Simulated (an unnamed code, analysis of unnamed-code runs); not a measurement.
## MgB2C2 (Pnnm): V_C, q = 0

One charge state (0) of a vacancy in MgB2C2 (Pnnm), run in a cell of 60 host atoms with 1 C taken out.

Calculated with the unnamed code; plane-wave PAW DFT, PBEsol; relaxation and single points of a defect supercell.

## 1. Starting point

The cell holds 59 atoms: 12 Mg, 24 B and 23 C. Cell: a = 8.528 Å, b = 8.528 Å, c = 8.298 Å, α = 90.0°, β = 90.0°, γ = 65.6°. It derives from MgB2C2 (space group Pnnm). Nearest the centre at fractional (0.503, 0.718, 0.500): B28 at 1.57 Å, B48 at 1.59 Å, B29 at 1.59 Å, Mg43 at 2.33 Å, Mg24 at 2.33 Å, Mg22 at 2.39 Å, C59 at 2.72 Å, C39 at 2.72 Å.

Known beforehand: the electronic dielectric constant, (10.49, 6.47, 9.36), and the static one, (15.97, 10.30, 13.23), from a response run on this crystal (DFPT, PBEsol) at that run's own cell.

The cell's shortest repeat is 8.3 Å.

## 2. Relaxation, PBEsol

Each atom starts 0.05 Å or so off its site in a random direction: a symmetric start keeps its symmetry, and would miss off-centre moves and Jahn–Teller distortions. Forces are taken at the zone centre alone.

q0.relax_smeared/input.yaml

```yaml
crystal:
  lattice:
    - [4.61713647, 7.17054466, 0.0]
    - [-4.61713647, 7.17054466, 0.0]
    - [0.0, 0.0, 8.29776874]
  atoms:
    - { symbol: Mg, position: [0.0, 0.5, 0.16666667] }
    - { symbol: Mg, position: [0.5, 0.0, 0.16666667] }
    - { symbol: Mg, position: [0.0, 0.0, 0.0] }
    - { symbol: Mg, position: [0.5, 0.5, 0.0] }
    - { symbol: B, position: [0.30686821, 0.42273103, 0.16666667] }
    - { symbol: B, position: [0.80686821, 0.92273103, 0.16666667] }
    - { symbol: B, position: [0.19313179, 0.07726897, 0.16666667] }
    - { symbol: B, position: [0.69313179, 0.57726897, 0.16666667] }
    - { symbol: B, position: [0.42273103, 0.80686821, 0.0] }
    - { symbol: B, position: [0.92273103, 0.30686821, 0.0] }
    - { symbol: B, position: [0.07726897, 0.69313179, 0.0] }
    - { symbol: B, position: [0.57726897, 0.19313179, 0.0] }
    - { symbol: C, position: [0.002565, 0.21825059, 0.16666667] }
    - { symbol: C, position: [0.502565, 0.71825059, 0.16666667] }
    - { symbol: C, position: [0.497435, 0.28174941, 0.16666667] }
    - { symbol: C, position: [0.997435, 0.78174941, 0.16666667] }
    - { symbol: C, position: [0.21825059, 0.502565, 0.0] }
    - { symbol: C, position: [0.71825059, 0.002565, 0.0] }
    - { symbol: C, position: [0.28174941, 0.997435, 0.0] }
    - { symbol: C, position: [0.78174941, 0.497435, 0.0] }
    - { symbol: Mg, position: [0.0, 0.5, 0.5] }
    - { symbol: Mg, position: [0.5, 0.0, 0.5] }
    - { symbol: Mg, position: [0.0, 0.0, 0.33333333] }
    - { symbol: Mg, position: [0.5, 0.5, 0.33333333] }
    - { symbol: B, position: [0.30686821, 0.42273103, 0.5] }
    - { symbol: B, position: [0.80686821, 0.92273103, 0.5] }
    - { symbol: B, position: [0.19313179, 0.07726897, 0.5] }
    - { symbol: B, position: [0.69313179, 0.57726897, 0.5] }
    - { symbol: B, position: [0.42273103, 0.80686821, 0.33333333] }
    - { symbol: B, position: [0.92273103, 0.30686821, 0.33333333] }
    - { symbol: B, position: [0.07726897, 0.69313179, 0.33333333] }
    - { symbol: B, position: [0.57726897, 0.19313179, 0.33333333] }
    - { symbol: C, position: [0.002565, 0.21825059, 0.5] }
    - { symbol: C, position: [0.497435, 0.28174941, 0.5] }
    - { symbol: C, position: [0.997435, 0.78174941, 0.5] }
    - { symbol: C, position: [0.21825059, 0.502565, 0.33333333] }
    - { symbol: C, position: [0.71825059, 0.002565, 0.33333333] }
    - { symbol: C, position: [0.28174941, 0.997435, 0.33333333] }
    - { symbol: C, position: [0.78174941, 0.497435, 0.33333333] }
    - { symbol: Mg, position: [0.0, 0.5, 0.83333333] }
    - { symbol: Mg, position: [0.5, 0.0, 0.83333333] }
    - { symbol: Mg, position: [0.0, 0.0, 0.66666667] }
    - { symbol: Mg, position: [0.5, 0.5, 0.66666667] }
    - { symbol: B, position: [0.30686821, 0.42273103, 0.83333333] }
    - { symbol: B, position: [0.80686821, 0.92273103, 0.83333333] }
    - { symbol: B, position: [0.19313179, 0.07726897, 0.83333333] }
    - { symbol: B, position: [0.69313179, 0.57726897, 0.83333333] }
    - { symbol: B, position: [0.42273103, 0.80686821, 0.66666667] }
    - { symbol: B, position: [0.92273103, 0.30686821, 0.66666667] }
    - { symbol: B, position: [0.07726897, 0.69313179, 0.66666667] }
    - { symbol: B, position: [0.57726897, 0.19313179, 0.66666667] }
    - { symbol: C, position: [0.002565, 0.21825059, 0.83333333] }
    - { symbol: C, position: [0.502565, 0.71825059, 0.83333333] }
    - { symbol: C, position: [0.497435, 0.28174941, 0.83333333] }
    - { symbol: C, position: [0.997435, 0.78174941, 0.83333333] }
    - { symbol: C, position: [0.21825059, 0.502565, 0.66666667] }
    - { symbol: C, position: [0.71825059, 0.002565, 0.66666667] }
    - { symbol: C, position: [0.28174941, 0.997435, 0.66666667] }
    - { symbol: C, position: [0.78174941, 0.497435, 0.66666667] }
  host:
    repeats: [1, 1, 3]
    atoms:
      - { symbol: Mg, position: [0.0, 0.5, 0.5] }
      - { symbol: Mg, position: [0.5, 0.0, 0.5] }
      # ... 18 more atoms of the perfect host
basis:
  ecutwfc: 420
  xc_grid: 2
hamiltonian:
  xc: pbesol
  pseudopotentials: { kind: paw, paw: { folder: soft_1 }, xc_functional: pbe }
kpoints:
  mp_grid: { grid: [1, 1, 1] }
scf:
  occupations: { method: fermi_dirac, width: 0.01 }
  max_iter: 60
output:
  forces: true
  charged_corrections:
    epsilon: [10.49, 6.47, 9.36]
    static_epsilon: [15.97, 10.3, 13.23]
    defect_position: [0.502565, 0.718251, 0.5]
relax:
  f_tol: 0.01
  max_steps: 80
  random_displacement: { amplitude: 0.05, seed: 3042 }
checkpoint:
  write: "../q0.relax_smeared.run"
  compress: false
  write_wavefunctions: true
  write_every: 100000
```

On the command line:

```sh
> dft run input.yaml --threads 4 --pin off --max-ram 7536MiB --backend cpu --events-out ev --progress --plain --runs-dir out
```

Numbers of over 12 decimals in the logs are rounded to 6 here.

The program printed:

```text
[... repeated set-up lines and file paths are left out, and long positions are rounded to six places ...]
Engine: dft, aarch64-unknown-linux-gnu
Pseudopotentials: kind: paw
Pseudopotential: Mg, paw, valence charge 10, recommended cutoff 420 eV (normal), soft_1/Mg.paw
Pseudopotential: B, paw, valence charge 3, recommended cutoff 420 eV (normal), soft_1/B.paw
Pseudopotential: C, paw, valence charge 4, recommended cutoff 420 eV (normal), soft_1/C.paw
Functional definition: PBEsol
  exchange = pbesol_x
  correlation = pbesol_c
Crystal: 59 atoms, lattice volume = 549.435 Å³
Basis set: ecut = 420 eV, 10723 PW (Γ), exchange–correlation on 120×120×120 points (8 copies of the dense FFT grid, shifted against one another)
Bands: 201, of which v1, the nominal top of the filled ones, is band 142 counted from 1 (141 counted from 0)
Symmetry: 1 space group operations
k-points: 1
Non-local potential: Mg, projectors of the file, l = 0: 3, l = 1: 2, l = 2: 1
Non-local potential: B, projectors of the file, l = 0: 2, l = 1: 2, l = 2: 1
Non-local potential: C, projectors of the file, l = 0: 2, l = 1: 2, l = 2: 1
PAW form: soft (Blöchl's): semilocal exchange-correlation on the pseudo side does not see the compensation charge
PAW frozen core: Mg, regenerated for the run's functional, and the local potential with it (the file was generated under x = pbe(κ = 0.804, μ = 0.219515), c = pbe(β = 0.066725))
PAW frozen core: B, regenerated for the run's functional, and the local potential with it (the file was generated under x = pbe(κ = 0.804, μ = 0.219515), c = pbe(β = 0.066725))
PAW frozen core: C, regenerated for the run's functional, and the local potential with it (the file was generated under x = pbe(κ = 0.804, μ = 0.219515), c = pbe(β = 0.066725))
PAW one-centre angular grid: Mg, 110 points (default); XC on 64 Gauss nodes
PAW one-centre angular grid: B, 110 points (default); XC on 64 Gauss nodes
PAW one-centre angular grid: C, 110 points (default); XC on 64 Gauss nodes
Initial density: superposition of atomic densities (chi_scale 0.1, normalization cell, long waves kept (reshape's long-wave potential 0.11 eV rms))
Initial wavefunctions: pseudopotential atomic-orbital guess
Functional: x = pbesol(κ = 0.804, μ = 0.123457), c = pbesol(β = 0.046)
SCF iter   1: F=—  HF=-32311.329895 eV  |F-HF|=—  |Δ(HF+E_count)|=         —  Δρ=1.05e-1  dr2=7.55e1  ethr=3.10e-3  ⟨swp⟩=6.0  Hψ=847  notcnv=0  defer=20
preconditioner: auto → Resta (q_TF=auto, 2.444 Å⁻¹)  ε∞=3.9  [insulator: Δε(μ)=0.420 eV  Ē_g=12.825 eV  σ=0.010 eV  W_gap=1.00  n_scr=148 (ndim 8)  ℏωp=21.7 eV  f_vac=0.000  D(μ)=0.00/eV (n_scr^D=0)  ε∞_Penn≈3.9]
SCF iter   2: F=—  HF=-32292.616881 eV  |F-HF|=—  |Δ(HF+E_count)|=    1.87e1  Δρ=5.18e-2  dr2=1.93e1  ethr=3.10e-3  ⟨swp⟩=2.0  Hψ=331  notcnv=0  defer=53
SCF iter   3: F=—  HF=-32285.973835 eV  |F-HF|=—  |Δ(HF+E_count)|=    6.64e0  Δρ=6.51e-3  dr2=3.53e-1  ethr=3.10e-3  ⟨swp⟩=3.0  Hψ=339  notcnv=0  defer=49
SCF iter   4: F=—  HF=-32285.916125 eV  |F-HF|=—  |Δ(HF+E_count)|=   5.77e-2  Δρ=1.61e-3  dr2=2.38e-2  ethr=1.24e-4  ⟨swp⟩=4.0  Hψ=239  notcnv=0  defer=49
SCF iter   5: F=—  HF=-32285.918795 eV  |F-HF|=—  |Δ(HF+E_count)|=   2.67e-3  Δρ=4.54e-4  dr2=1.59e-3  ethr=8.37e-6  ⟨swp⟩=4.0  Hψ=286  notcnv=0  defer=49
SCF iter   6: F=—  HF=-32285.919342 eV  |F-HF|=—  |Δ(HF+E_count)|=   5.47e-4  Δρ=1.10e-4  dr2=7.21e-5  ethr=5.61e-7  ⟨swp⟩=2.0  Hψ=351  notcnv=0  defer=49
SCF iter   7: F=—  HF=-32285.919381 eV  |F-HF|=—  |Δ(HF+E_count)|=   3.93e-5  Δρ=2.71e-5  dr2=5.12e-6  ethr=2.54e-8  ⟨swp⟩=2.0  Hψ=292  notcnv=0  defer=49
SCF iter   8: F=-32285.919383 eV  HF=-32285.919383 eV  |F-HF|=8.08e-8  |Δ(HF+E_count)|=   1.23e-6  Δρ=6.03e-6  dr2=2.17e-7  ethr=8.80e-10  ⟨swp⟩=4.0  Hψ=560  notcnv=0
SCF 1 converged in 8 iterations: F = -32285.919383 eV  dr2 = 2.17e-7
  greatest PAW one-centre occupation: 1.000 electrons in one spin orbital (limit 2), on the Mg atom at site 39 (counted from 0), in its partial waves of l = 0
relax step   1: F+E_penalty+E_count = -32285.91938252 eV  Δ(F+E_penalty+E_count) = +0.000e0 eV  max|allowed force component| = 2.223e0 eV/Å  Δτ_max = 0.0000 Å  (8 SCF iters, dr2 threshold 2.50e-6 eV, accepted)
[... the SCF cycles and remarks between the steps are left out from here to the last step ...]
relax step   2: F+E_penalty+E_count = -32287.46054055 eV  Δ(F+E_penalty+E_count) = -1.541e0 eV  max|allowed force component| = 1.141e0 eV/Å  Δτ_max = 0.1190 Å  (6 SCF iters, dr2 threshold 1.00e-4 eV, accepted)
relax step   3: F+E_penalty+E_count = -32287.84129330 eV  Δ(F+E_penalty+E_count) = -3.808e-1 eV  max|allowed force component| = 3.455e-1 eV/Å  Δτ_max = 0.1121 Å  (5 SCF iters, dr2 threshold 8.14e-5 eV, accepted)
relax step   4: F+E_penalty+E_count = -32287.43362403 eV  Δ(F+E_penalty+E_count) = +4.077e-1 eV  max|allowed force component| = 1.008e0 eV/Å  Δτ_max = 0.2000 Å  (6 SCF iters, dr2 threshold 1.09e-5 eV, rejected (line search))
relax step   5: F+E_penalty+E_count = -32287.90085196 eV  Δ(F+E_penalty+E_count) = -5.956e-2 eV  max|allowed force component| = 6.591e-2 eV/Å  Δτ_max = 0.0598 Å  (7 SCF iters, accepted)
relax step   6: F+E_penalty+E_count = -32287.90243810 eV  Δ(F+E_penalty+E_count) = -1.586e-3 eV  max|allowed force component| = 3.780e-2 eV/Å  Δτ_max = 0.0139 Å  (5 SCF iters, dr2 threshold 2.71e-7 eV, accepted)
relax step   7: F+E_penalty+E_count = -32287.90215950 eV  Δ(F+E_penalty+E_count) = +2.786e-4 eV  max|allowed force component| = 5.079e-2 eV/Å  Δτ_max = 0.0316 Å  (6 SCF iters, rejected (line search))
relax step   8: F+E_penalty+E_count = -32287.90311998 eV  Δ(F+E_penalty+E_count) = -6.819e-4 eV  max|allowed force component| = 1.335e-2 eV/Å  Δτ_max = 0.0155 Å  (6 SCF iters, accepted)
SCF iter   1: F=—  HF=-32287.903338 eV  |F-HF|=—  |Δ(HF+E_count)|=         —  Δρ=3.20e-4  dr2=5.59e-4  ethr=2.29e-6  ⟨swp⟩=5.0  Hψ=438  notcnv=0  defer=52
SCF iter   2: F=—  HF=-32287.903242 eV  |F-HF|=—  |Δ(HF+E_count)|=   9.61e-5  Δρ=1.60e-4  dr2=9.55e-5  ethr=1.97e-7  ⟨swp⟩=2.0  Hψ=324  notcnv=0  defer=52
SCF iter   3: F=—  HF=-32287.903261 eV  |F-HF|=—  |Δ(HF+E_count)|=   1.92e-5  Δρ=3.48e-5  dr2=6.63e-6  ethr=3.36e-8  ⟨swp⟩=2.0  Hψ=252  notcnv=0  defer=52
SCF iter   4: F=—  HF=-32287.903260 eV  |F-HF|=—  |Δ(HF+E_count)|=   7.32e-7  Δρ=7.28e-6  dr2=2.76e-7  ethr=2.33e-9  ⟨swp⟩=2.0  Hψ=252  notcnv=0  defer=52
SCF iter   5: F=-32287.903260 eV  HF=-32287.903260 eV  |F-HF|=9.59e-9  |Δ(HF+E_count)|=   2.76e-8  Δρ=2.19e-6  dr2=3.15e-8  ethr=3.52e-11  ⟨swp⟩=4.0  Hψ=599  notcnv=0
SCF 9 converged in 5 iterations: F = -32287.903260 eV  dr2 = 3.15e-8
relax step   9: F+E_penalty+E_count = -32287.90325999 eV  Δ(F+E_penalty+E_count) = -1.400e-4 eV  max|allowed force component| = 8.321e-3 eV/Å  Δτ_max = 0.0107 Å  (5 SCF iters, accepted)
NSCF: frozen V_eff on 1 k-points
the band table was solved once a step of the walk had ended and its energy, with any forces and stress, was formed, with the checks that follow a solve (916 applications of the Hamiltonian). They found nothing against the state; [...]
SCF converged after 5 iterations
Free energy (F): -32287.903260 eV
Harris-Foulkes:  -32287.903260 eV  (|F-HF|=9.59e-9)
Internal energy: -32287.903260 eV  (E = F + TS)
E sigma→0 (E₀):  -32287.903260 eV
Fermi energy:    8.921164 eV
--- Per-component energies (eV) ---
  E_band       = -3705.813158
  E_kinetic    = 4057.901127
  E_local      = -23640.821197  (includes V_loc(G=0)·N_el)
  E_nonlocal   = 3075.075164
  E_hartree    = 8106.245198
  E_xc         = -2186.086163
  E_vxc        = -2680.481563  (∫ρ·V_xc dr)
  E_paw        = -7478.760990  (= ΣΔE_a)
  E_vpaw       = -729.978359  (= ΣTr[D̂ρ^β])
  E_aug_tail   = -0.001027  (compensation charges beyond the density's cutoff)
  E_ewald      = -14223.000092
  E_core_change = 1.544721  (= ΣΔE_core)
  E_smearing   = -0.000000  (= −TS)
  E_closure    = -0.000000  (closes the sum)
  Σ components = -32287.903260   (vs F -32287.903260, Δ=0.00e0)
--- Forces (eV/Å), atoms counted from 1 ---
  atom   1  Mg    -0.00157411    -0.00023635     0.00065718
  atom   2  Mg    -0.00028844     0.00019881     0.00012919
  [... 19 atoms left out ...]
  atom  22  Mg    -0.00242350    -0.00023239    -0.00044507
  [... 1 atom left out ...]
  atom  24  Mg    -0.00218172     0.00165604    -0.00081599
  [... 3 atoms left out ...]
  atom  28  B      0.00645896     0.00035221    -0.00302446
  atom  29  B      0.00202051    -0.00095317     0.00412171
  [... 8 atoms left out ...]
  atom  38  C     -0.00135134     0.00098158     0.00035410
  atom  39  C     -0.00230311    -0.00114204    -0.00081010
  [... 3 atoms left out ...]
  atom  43  Mg    -0.00139789     0.00193872     0.00126673
  [... 4 atoms left out ...]
  atom  48  B     -0.00365578    -0.00339578     0.00832027
  [... 9 atoms left out ...]
  atom  58  C      0.00182793     0.00141639    -0.00417093
  atom  59  C     -0.00525505     0.00104740     0.00040037
  max |Σ_I F_I| component: 5.41e-5 eV/Å
--- Band table (eV) ---
  k-point 0: bands = ["-67.0217", "-67.0167", "-66.9450", "-66.9408", [... 193 left out ...] "16.6944", "16.7635", "16.8186", "16.8827"]
--- Relaxed structure (9 steps of the walk, 7 accepted, 0 SCFs on fresh bases) ---
  F+E_penalty+E_count = -32287.90325999 eV   max|allowed force component| = 8.321e-3 eV/Å
  atoms:
    - { symbol: Mg, position: [0.002097, 0.502308, 0.166148] }
    - { symbol: Mg, position: [0.499933, 0.003579, 0.166317] }
    [... 19 atoms left out ...]
    - { symbol: Mg, position: [0.512609, -0.020882, 0.499972] }
    [... 1 atom left out ...]
    - { symbol: Mg, position: [0.505668, 0.495053, 0.336163] }
    [... 3 atoms left out ...]
    - { symbol: B, position: [0.684941, 0.595266, 0.500401] }
    - { symbol: B, position: [0.426339, 0.805395, 0.321902] }
    [... 8 atoms left out ...]
    - { symbol: C, position: [0.282483, 0.985898, 0.336395] }
    - { symbol: C, position: [0.776565, 0.503039, 0.335153] }
    [... 3 atoms left out ...]
    - { symbol: Mg, position: [0.505615, 0.495022, 0.664138] }
    [... 4 atoms left out ...]
    - { symbol: B, position: [0.427490, 0.804994, 0.677262] }
    [... 9 atoms left out ...]
    - { symbol: C, position: [0.282734, 0.985581, 0.663563] }
    - { symbol: C, position: [0.776720, 0.502746, 0.665308] }
```

Run time: 17 s. Hardware: 4 threads of Arm Neoverse V2, shared host; peak memory 0.68 GiB.

Step by step:

```tsv
step	energy less that of the first step (eV)	largest force component (eV/Å)
1	0.0000	2.2229
2	-1.5412	1.1410
3	-1.9219	0.3455
4	-1.5142	1.0085
5	-1.9815	0.0659
6	-1.9831	0.0378
7	-1.9828	0.0508
8	-1.9837	0.0134
9	-1.9839	0.0083
```

Relaxation steps 4, 7 were tried and not accepted.

The atoms that moved most (Å, from the sites as typed, ahead of the random displacement, the mean shift of all atoms taken out):

```tsv
atom	dx	dy	dz	length
Mg22	0.156	-0.063	-0.001	0.168
B28	-0.120	0.067	0.003	0.137
C58	0.060	-0.081	-0.026	0.105
C38	0.058	-0.081	0.025	0.102
B29	0.025	0.012	-0.095	0.099
B48	0.032	0.017	0.087	0.095
Mg23	-0.066	-0.031	0.003	0.073
Mg42	-0.065	-0.030	-0.003	0.072
```

The largest force component ends at 0.0083 eV/Å, within the tolerance of 0.01 eV/Å. The energy fell by 1.98 eV, counted from the randomly displaced start.

Neighbours of the ideal centre at the end:

```tsv
atom	distance (Å)
B28	1.473
B48	1.652
B29	1.661
Mg22	2.262
Mg24	2.330
Mg43	2.332
C58	2.649
C38	2.651
C39	2.674
C59	2.678
```

(Continued in part 2 of 2.)

[Logs are printed without paths, hosts, clocks, repeated set-up lines and the standing remarks that a program may print on its own settings, such as how far it seeks lower states.]

[Hosts, paths, dates, database ids (printed as entryN), source tags and the programs' standing remarks are cut or masked in the printed files.]

[A defect's name tells the site on which it was built; relaxed atoms can leave that site.]

[For some hosts the program warned that the k-mesh of the response run may be too coarse for force constants and the static dielectric constant; such warnings are not shown here.]
